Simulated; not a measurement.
# The substitutional impurity Rb_Mg in MgF2 (P4_2/mnm) at charge 0, part 2 of 2

Wanted: the geometry of Rb_Mg at charge 0 in MgF2 (P4_2/mnm), and the states that it brings. We take a cell of 72 host atoms with 1 Mg taken out and 1 Rb put in.

Plane-wave PAW DFT, PBEsol; relaxation and single points of a defect supercell.

So far: Starting point; Geometry, PBEsol.

### 3. Single point

Level of this step: plane-wave PAW DFT, PBEsol; single point of a neutral defect supercell on the structure relaxed with PBEsol; PAW set soft_1.

The relaxed structure is kept and the sampling changed to a 2×2×2 shifted mesh. This run also reports how far each state near the gap is spread, and the spin density at the nuclei.

The sampling is now a 2×2×2 shifted mesh.

q0_M1.point/input.yaml reads:

```yaml
crystal:
  checkpoint: "../q0_M1.relax.run"
  host: checkpoint
basis:
  ecutwfc: 420
  xc_grid: 2
hamiltonian:
  xc: pbesol
  pseudopotentials: { kind: paw, paw: { folder: soft_1 }, xc_functional: pbe }
kpoints:
  mp_grid: { grid: [2, 2, 2], shift: [0.5, 0.5, 0.5] }
magnetization:
  spin_polarized: true
  initial_magnetization: 1
  spin_locking: { lock_magnetization: hard }
scf:
  occupations: { method: fermi_dirac, width: 0.01 }
  max_iter: 80
output:
  forces: true
  eigenvalues: true
  charged_corrections:
    epsilon: [2.03, 2.03, 2.06]
    static_epsilon: [5.73, 5.73, 4.84]
    defect_position: [0.5, 0.5, 0.666667]
  eigenstates: { localisation: true }
  populations: true
  efg: {}
  band_densities: [{ bands: [v1, v1] }, { bands: [c1, c1] }]
  write_density: true
  write_potential: true
  volumetric_format: npy
checkpoint:
  read: "../q0_M1.relax.run"
  write: "../q0_M1.point.run"
  compress: false
  write_wavefunctions: false
  write_every: 100000
```

On the command line:

```
> dft run input.yaml --threads 4 --pin off --max-ram 15073MiB --backend cpu --events-out ev --progress --plain --runs-dir out
```

Numbers of over 12 decimals in the logs are rounded to 6 here.

What it wrote:

```text
[...]
crystal.checkpoint: the structure is that of <dir>, a `relax` run, at its step 16: its result, under pbesol at a charge of 0 e; 72 atoms read, 0 with a starting moment; crystal.structure_sha256 for this input is
Rb: output.efg is read without spin–orbit coupling, which moves field gradients at and beside such atoms by some per cent and up to a factor of two; PAW files take it under magnetization.noncollinear and magnetization.spin_orbit
[...]
Crystal: 72 atoms, lattice volume = 791.292 Å³
Basis set: ecut = 420 eV, 15483 PW (Γ), exchange–correlation on 128×128×128 points (8 copies of the dense FFT grid, shifted against one another)
Bands: 360, of which v1, the nominal top of the filled ones, is band 288 counted from 1 (287 counted from 0)
Symmetry: 1 space group operations
[...]
k-points: 4 of 8 (time reversal used)
[...]
Stability of the state it starts from, as read at its close in the collinear treatment: not read negative (Ritz values of 1 − χ₀K, real part plus size of imaginary part, from 1.0 to 1.0, by its mixing steps under no symmetry); [...]
Starting moments: Σ|m| = 1 μB on 72 of 72 sites; this step starts from the density that it was given
[...]
iter 1 solved again at ethr=6.51e-6 eV; its pass at ethr=3.10e-3 eV (dr2=3.75e-2 eV) is discarded
[...]
SCF iter  13: F=-85727.711545 eV  HF=-85727.711545 eV  |F-HF|=4.37e-10  |Δ(HF+E_count)|=   1.18e-9  Δρ=4.67e-7 (↑2.39e-7 ↓4.67e-7)  dr2=2.11e-9  dr2_m=4.72e-10  M=1.000 μB ∫|m|=1.068 μB  ethr=3.58e-12  ⟨swp⟩=6.6  Hψ=13560  notcnv=0
SCF 1 converged in 13 iterations: F = -85727.711545 eV  dr2 = 2.11e-9
[...]
SCF converged after 13 iterations
[...]
Magnetization: 1.0000 μB (288.0000 up, 287.0000 down)
Absolute magnetization: 1.0686 μB (∫|ρ↑−ρ↓|, with the PAW one-centre terms)
[...]
Per-site moments (μB) at R_I (Å): [(-1.5815767949317297e-5, 0.815422), (9.886324880238256e-6, 0.813118), (0.000750617, 0.815422), [... 69 left out ...]
Free energy (F): -85727.711545 eV
[...]
Internal energy: -85727.705910 eV  (E = F + TS)
E sigma→0 (E₀):  -85727.708728 eV
Entropy (-TS):   -0.005635 eV (-0.078 meV/atom)
Fermi energy:    2.491155 (↑ 6.147809, ↓ 2.491155) eV
[...]
--- Forces (eV/Å), atoms counted from 1 ---
  atom   1  Mg     0.00471056    -0.00062635     0.00263267
  atom   2  Mg     0.00574405    -0.00450950    -0.00242933
  [... 12 atoms left out ...]
  atom  15  F     -0.01370240    -0.00694062    -0.02536191
  [... 12 atoms left out ...]
  atom  28  F     -0.00912376    -0.00097648     0.00208115
  [... 4 atoms left out ...]
  atom  33  F     -0.00281618    -0.00274127     0.00090299
  atom  34  F      0.00226363     0.01231877     0.00336416
  [... 13 atoms left out ...]
  atom  48  F      0.01232225    -0.00445106    -0.00512589
  [... 5 atoms left out ...]
  atom  54  F      0.00683910    -0.01195090     0.00913559
  [... 1 atom left out ...]
  atom  56  Mg    -0.00525271     0.01253843    -0.01015061
  [... 5 atoms left out ...]
  atom  62  Mg    -0.01203372     0.00541434     0.00579695
  [... 5 atoms left out ...]
  atom  68  Rb     0.02517289    -0.01151941     0.00061511
  [... 2 atoms left out ...]
  atom  71  F     -0.00700360     0.01287314     0.01898026
  [... 1 atom left out ...]
  max |Σ_I F_I| component: 7.48e-6 eV/Å
--- PAW observables at the nuclei: V_zz in 10²¹ V/m², potentials from the cell's mean, atoms counted from 1 ---
  [... 28 lines on atoms farther from the defect left out ...]
  atom  15  F  V_zz =    -4.168112   η = 0.2533   by run symmetry: allowed
            electrostatic potential = -736.136687 V   contact ρ = 3115.792169 e/Å³   contact ρ_s (e/Å³): all electrons +0.032991, valence +0.184224
  [... 24 lines on atoms farther from the defect left out ...]
  atom  28  F  V_zz =    -7.406682   η = 0.5077   by run symmetry: allowed
[...]
atom  33  F  V_zz =    -4.181945   η = 0.1710   by run symmetry: allowed
[...]
atom  34  F  V_zz =    -7.431893   η = 0.5171   by run symmetry: allowed
[...]
atom  48  F  V_zz =    -5.306323   η = 0.5174   by run symmetry: allowed
[...]
atom  54  F  V_zz =    -5.298181   η = 0.5207   by run symmetry: allowed
[...]
atom  56  Mg V_zz =    -0.809395   η = 0.6520   by run symmetry: allowed
[...]
atom  62  Mg V_zz =    -0.812875   η = 0.6514   by run symmetry: allowed
[...]
atom  68  Rb V_zz =   +19.320548   η = 0.1231   by run symmetry: allowed
[...]
atom  71  F  V_zz =    -4.149297   η = 0.2596   by run symmetry: allowed
[...]
--- Band table (eV; the first three rows and the last of 8) ---
[...]
[... further k-points left out ...]
--- Löwdin populations: 72 sites ---
  site symbol       q [e]    m [muB]
     0     Mg      8.3444    -0.0001
     1     Mg      8.3437    -0.0001
  [... 12 atoms left out ...]
    14      F      7.7180     0.0869
  [... 12 atoms left out ...]
    27      F      7.6559     0.1709
  [... 4 atoms left out ...]
    32      F      7.7698     0.0013
    33      F      7.6550     0.1719
  [... 13 atoms left out ...]
    47      F      7.7321     0.0702
  [... 5 atoms left out ...]
    53      F      7.7324     0.0699
  [... 1 atom left out ...]
    55     Mg      8.3421    -0.0010
  [... 5 atoms left out ...]
    61     Mg      8.3421    -0.0010
  [... 5 atoms left out ...]
    67     Rb      8.0692     0.0951
  [... 2 atoms left out ...]
    70      F      7.7166     0.0886
  [... 1 atom left out ...]
  spilling = 0.004263 (of n_electrons = 575.000000)
--- Band densities, each state counted as filled ---
  window                                       electrons  max residual (eV)  cut levels
  bands: [v1, v1]                    1.000000 + 1.000000             4.2e-8           0
  bands: [c1, c1]                    1.000000 + 1.000000             1.3e-5           0
```

Run time: 4.4 min. Hardware: 4 threads of Arm Neoverse V1, shared host; peak memory 5.4 GiB.

Under PBEsol at a 2×2×2 shifted mesh the largest force component on this structure is 0.03 eV/Å.

From eigenstates.tsv, first k-point; energies on the run's zero. The participation number counts the atoms that a state is spread over, of 72; bands count from 0.

```csv
spin,band,energy (eV),occupation,participation,largest share on,share
down,281,2.136,1.00,19.8,F15,0.13
down,282,2.203,1.00,19.4,F48,0.13
down,283,2.238,1.00,9.0,F54,0.22
down,284,2.277,1.00,8.6,F54,0.23
down,285,2.364,1.00,21.9,F48,0.12
down,286,2.455,0.97,6.7,F71,0.26
down,287,2.511,0.12,10.1,F34,0.18
down,288,9.977,0.00,69.3,F33,0.02
down,289,11.134,0.00,52.4,F33,0.04
down,290,11.225,0.00,53.7,F65,0.03
down,291,11.327,0.00,56.2,F57,0.03
up,282,2.092,1.00,17.1,F48,0.14
up,283,2.155,1.00,20.4,F48,0.13
up,284,2.196,1.00,11.2,F54,0.18
up,285,2.208,1.00,11.8,F54,0.19
up,286,2.265,1.00,6.5,F71,0.27
up,287,2.322,1.00,25.3,F48,0.11
up,288,9.972,0.00,69.4,F33,0.02
up,289,11.127,0.00,52.4,F33,0.04
up,290,11.219,0.00,53.7,F65,0.03
up,291,11.320,0.00,56.2,F57,0.03
up,292,12.155,0.00,53.6,F33,0.03
```

Löwdin populations of the atoms near the centre, and their excess over far atoms of the same element, which can also hold differences between inequivalent host sites (the log counts sites from 0):

```csv
atom,distance from the centre (Å),electrons,excess
Rb68,0.45,8.069,-
F54,2.22,7.732,-0.038
F48,2.23,7.732,-0.038
F15,2.28,7.718,-0.052
F71,2.28,7.717,-0.054
F34,2.59,7.655,-0.115
F28,2.60,7.656,-0.114
Mg56,3.13,8.342,-0.002
```

The largest moments in the atoms' spheres: F34 0.16, F28 0.16, Rb68 0.09, F71 0.08, F15 0.08, F48 0.06 μB.

Contact couplings A = (2/3) μ0 ge μB gN μN ρs / (2S h), for each element's most abundant magnetic isotope:

```csv
atom,isotope,distance from the centre (Å),contact spin density (e/Å³),A (MHz)
F34,19F,2.59,0.0487,30.4
F28,19F,2.60,0.0484,30.2
F15,19F,2.28,0.0330,20.6
F71,19F,2.28,0.0325,20.3
F48,19F,2.23,0.0291,18.1
F54,19F,2.22,0.0290,18.1
Rb68,85Rb,0.45,-0.0925,-5.9
F17,19F,4.65,0.00790,4.9
F69,19F,4.65,0.00777,4.8
F23,19F,4.82,0.00735,4.6
```

Spin density in the ab plane at fractional z = 0.667, through the centre, with atoms of Mg and F and Rb within 0.45 Å of it.

Values in e/Å³, 13 rows by 16 columns, each cell a mean:
```
0.00 0.00 0.00 0.00 0.00 0.00 0.00 0.00 0.00 0.00 0.00 0.00 0.00 0.00 0.00 0.00
0.00 0.00 0.00 0.00 0.00 0.00 0.00 0.00 0.00 0.00 0.00 0.00 0.00 0.02 0.01 0.00
0.00 0.00 0.00 0.00 0.00 0.00 0.00 0.00 0.00 0.00 0.00 0.00 0.00 0.01 0.00 0.00
0.00 0.00 0.00 0.00 0.00 0.00 0.00 0.00 0.00 0.00 0.01 0.03 0.01 0.00 0.00 0.00
0.00 0.00 0.00 0.00 0.00 0.00 0.00 0.00 0.00 0.01 0.12 0.13 0.03 0.00 0.00 0.00
0.00 0.00 0.00 0.00 0.00 0.00 0.00 0.01 0.01 0.00 0.01 0.00 0.00 0.00 0.00 0.00
0.00 0.00 0.00 0.00 0.00 0.00 0.01 0.01 0.00 0.00 0.00 0.00 0.00 0.00 0.00 0.00
0.00 0.00 0.00 0.00 0.00 0.01 0.00 0.00 0.00 0.00 0.00 0.00 0.00 0.00 0.00 0.00
0.00 0.00 0.00 0.00 0.00 0.13 0.05 0.00 0.00 0.00 0.00 0.00 0.00 0.00 0.00 0.00
0.00 0.00 0.00 0.00 0.01 0.10 0.02 0.00 0.00 0.00 0.00 0.00 0.00 0.00 0.00 0.00
0.00 0.01 0.02 0.01 0.00 0.00 0.00 0.00 0.00 0.00 0.00 0.00 0.00 0.00 0.00 0.00
0.00 0.01 0.01 0.00 0.00 0.00 0.00 0.00 0.00 0.00 0.00 0.00 0.00 0.00 0.00 0.00
0.00 0.00 0.00 0.00 0.00 0.00 0.00 0.00 0.00 0.00 0.00 0.00 0.00 0.00 0.00 0.00
```
Columns run along a (9.3 Å), rows up along b (9.3 Å). Atoms in or near the plane, at fractional coordinates: Mg at (0.99, 0.01), F at (0.34, 0.31), F at (0.14, 0.15), Mg at (0.00, 0.50), F at (0.35, 0.84), F at (0.16, 0.65), Mg at (0.50, 0.00), F at (0.85, 0.35), F at (0.65, 0.15), Rb at (0.47, 0.53), F at (0.85, 0.86), F at (0.69, 0.65).

Electrostatic potential energy in the ab plane at fractional z = 0.667, through the centre, with atoms of Mg and F and Rb within 0.45 Å of it. With pseudopotentials it is smooth inside the atoms' cores, unlike the true potential.

Values in eV, 13 rows by 16 columns, each cell a mean:
```
-33   0   8  10  10   8   2 -30 -43  -6   8  10  10   3  -1 -29
  6   8   9   9   2 -28 -18   4   4   7   9  10   0 -34 -24   6
 10  10   9   8   2 -24 -12   9  10  10  10   9   5 -14  -5  10
 10   7  -8  -1   8   8   9   9   9  10  -2 -11   5   9  10  10
  7  -4 -37 -22   8   8   3  -5   1   6 -23 -35  -1  10   9   7
-26  -2  -3   5   9   4 -31 -64 -45   1   6   3  10  10   4 -17
-63 -13   7  10  10   5 -24 -57 -37   2  10  11  11   9   1 -49
-13   3   8  10  10   6   4   1   4   9  10  11   8 -10  -6  -6
  8   9  10   9  -3 -33 -16  10  10  11  10   9  -2 -36 -23   8
 11  10   8   8   1 -20  -5  11  11  11   8   7   7   1   6  11
  9  -8 -31  -6   8   9  10  10  10  -3 -31 -13   8   9   9   9
 -4  -9 -25  -2  10  10   7   1  -1  -4 -24  -6  10   9   6  -3
-56  -6   8  10  11   9   1 -41 -54 -11   7  10  11   8  -3 -52
```
Columns run along a (9.3 Å; values clipped at the 3rd and 97th percentile), rows up along b (9.3 Å). Atoms in or near the plane, at fractional coordinates: Mg at (0.99, 0.01), F at (0.34, 0.31), F at (0.14, 0.15), Mg at (0.00, 0.50), F at (0.35, 0.84), F at (0.16, 0.65), Mg at (0.50, 0.00), F at (0.85, 0.35), F at (0.65, 0.15), Rb at (0.47, 0.53), F at (0.85, 0.86), F at (0.69, 0.65).

Valence density in the ab plane at fractional z = 0.667, through the centre, with atoms of Mg and F and Rb within 0.45 Å of it. It is the smooth field of the valence electrons, not physical close to the nuclei.

Ten steps, logarithmic in the rise over the least value, from '0' (0 e/Å³) to '9' (22 e/Å³), each cell a mean:
```
84000000000389610000011147
21000001232133200000134322
00000013665210000001378631
00000014787310000001478731
00000013675200000001256420
00011111332100000111122100
00244311110000002453100000
01368631000110014786200000
01478631002332114786200000
11256420013444312554100000
74122100024444421111000015
97200000024444420000000048
96100000013444310000001138
42000000112222100000133323
00000002343110000001367531
00000014775200000001478731
00000015786200000001366520
00011113564200001111123210
01244211221000024431000000
02577520000000147762000000
02588520000000147863000000
12455310000001135541000001
74122100000156412210000037
96100000000499710000000159
```
Columns run along a (9.3 Å), rows up along b (9.3 Å). Atoms in or near the plane, at fractional coordinates: Mg at (0.99, 0.01), F at (0.34, 0.31), F at (0.14, 0.15), Mg at (0.00, 0.50), F at (0.35, 0.84), F at (0.16, 0.65), Mg at (0.50, 0.00), F at (0.85, 0.35), F at (0.65, 0.15), Rb at (0.47, 0.53), F at (0.85, 0.86), F at (0.69, 0.65).

From the caveats of place-levels on the PBEsol run of this state at a 2×2×2 shifted mesh, each cut to its opening words:

- charge 0 (1 μB): its displacements don't fall off away from the defect: farther atoms stand 0.037 Å off the host's places

### 4. Outcome

* charge: 0
* total moment: 1.00 μB, locked in the input
* energy gained in the first finished relaxation of this state as set up: 7.31 eV, from the randomly displaced start
* largest displacement from the ideal sites: 0.61 Å
* neighbours of Rb68: F 2.35, F 2.35, F 2.37, F 2.37, F 2.53, F 2.53 Å
* move of Rb68 off its site: 0.45 Å
* states at the filling edge: filled in part
* largest moment in an atom's sphere: 0.16 μB on F34; 1 other comes within a tenth of that

What this shows: At charge 0 the cell relaxes by 7.31 eV from its start (a figure that depends in part on that start) in its first finished relaxation; after the last one (PBEsol) atoms stand up to 0.61 Å from the ideal sites. place-levels (PBEsol) holds charge 0 at 1 μB, and puts (+1/0) at 0.00 eV (with band filling) and (0/−1) at 0.72 eV above the valence top, with a gap of 6.89 eV. The energy fell by 7.309 eV from the randomly displaced start; against the sites as typed, F34 ends farthest off, by 0.61 Å, once the mean shift is taken out. Under PBEsol at a 2×2×2 shifted mesh, some levels at the filling edge are filled in part, under a smearing of 0.01 eV. Limits: PBEsol makes the gap too small and tends to spread out bound carriers.

[Logs are printed without paths, hosts, clocks, repeated set-up lines and the standing remarks that a program may print on its own settings, such as how far it seeks lower states.]

[Hosts, paths, dates, database ids (printed as entryN), source tags and the programs' standing remarks are cut or masked in the printed files.]

[A defect's name tells the site on which it was built; relaxed atoms can leave that site.]

[For some hosts the program warned that the k-mesh of the response run may be too coarse for force constants and the static dielectric constant; such warnings are not shown here.]
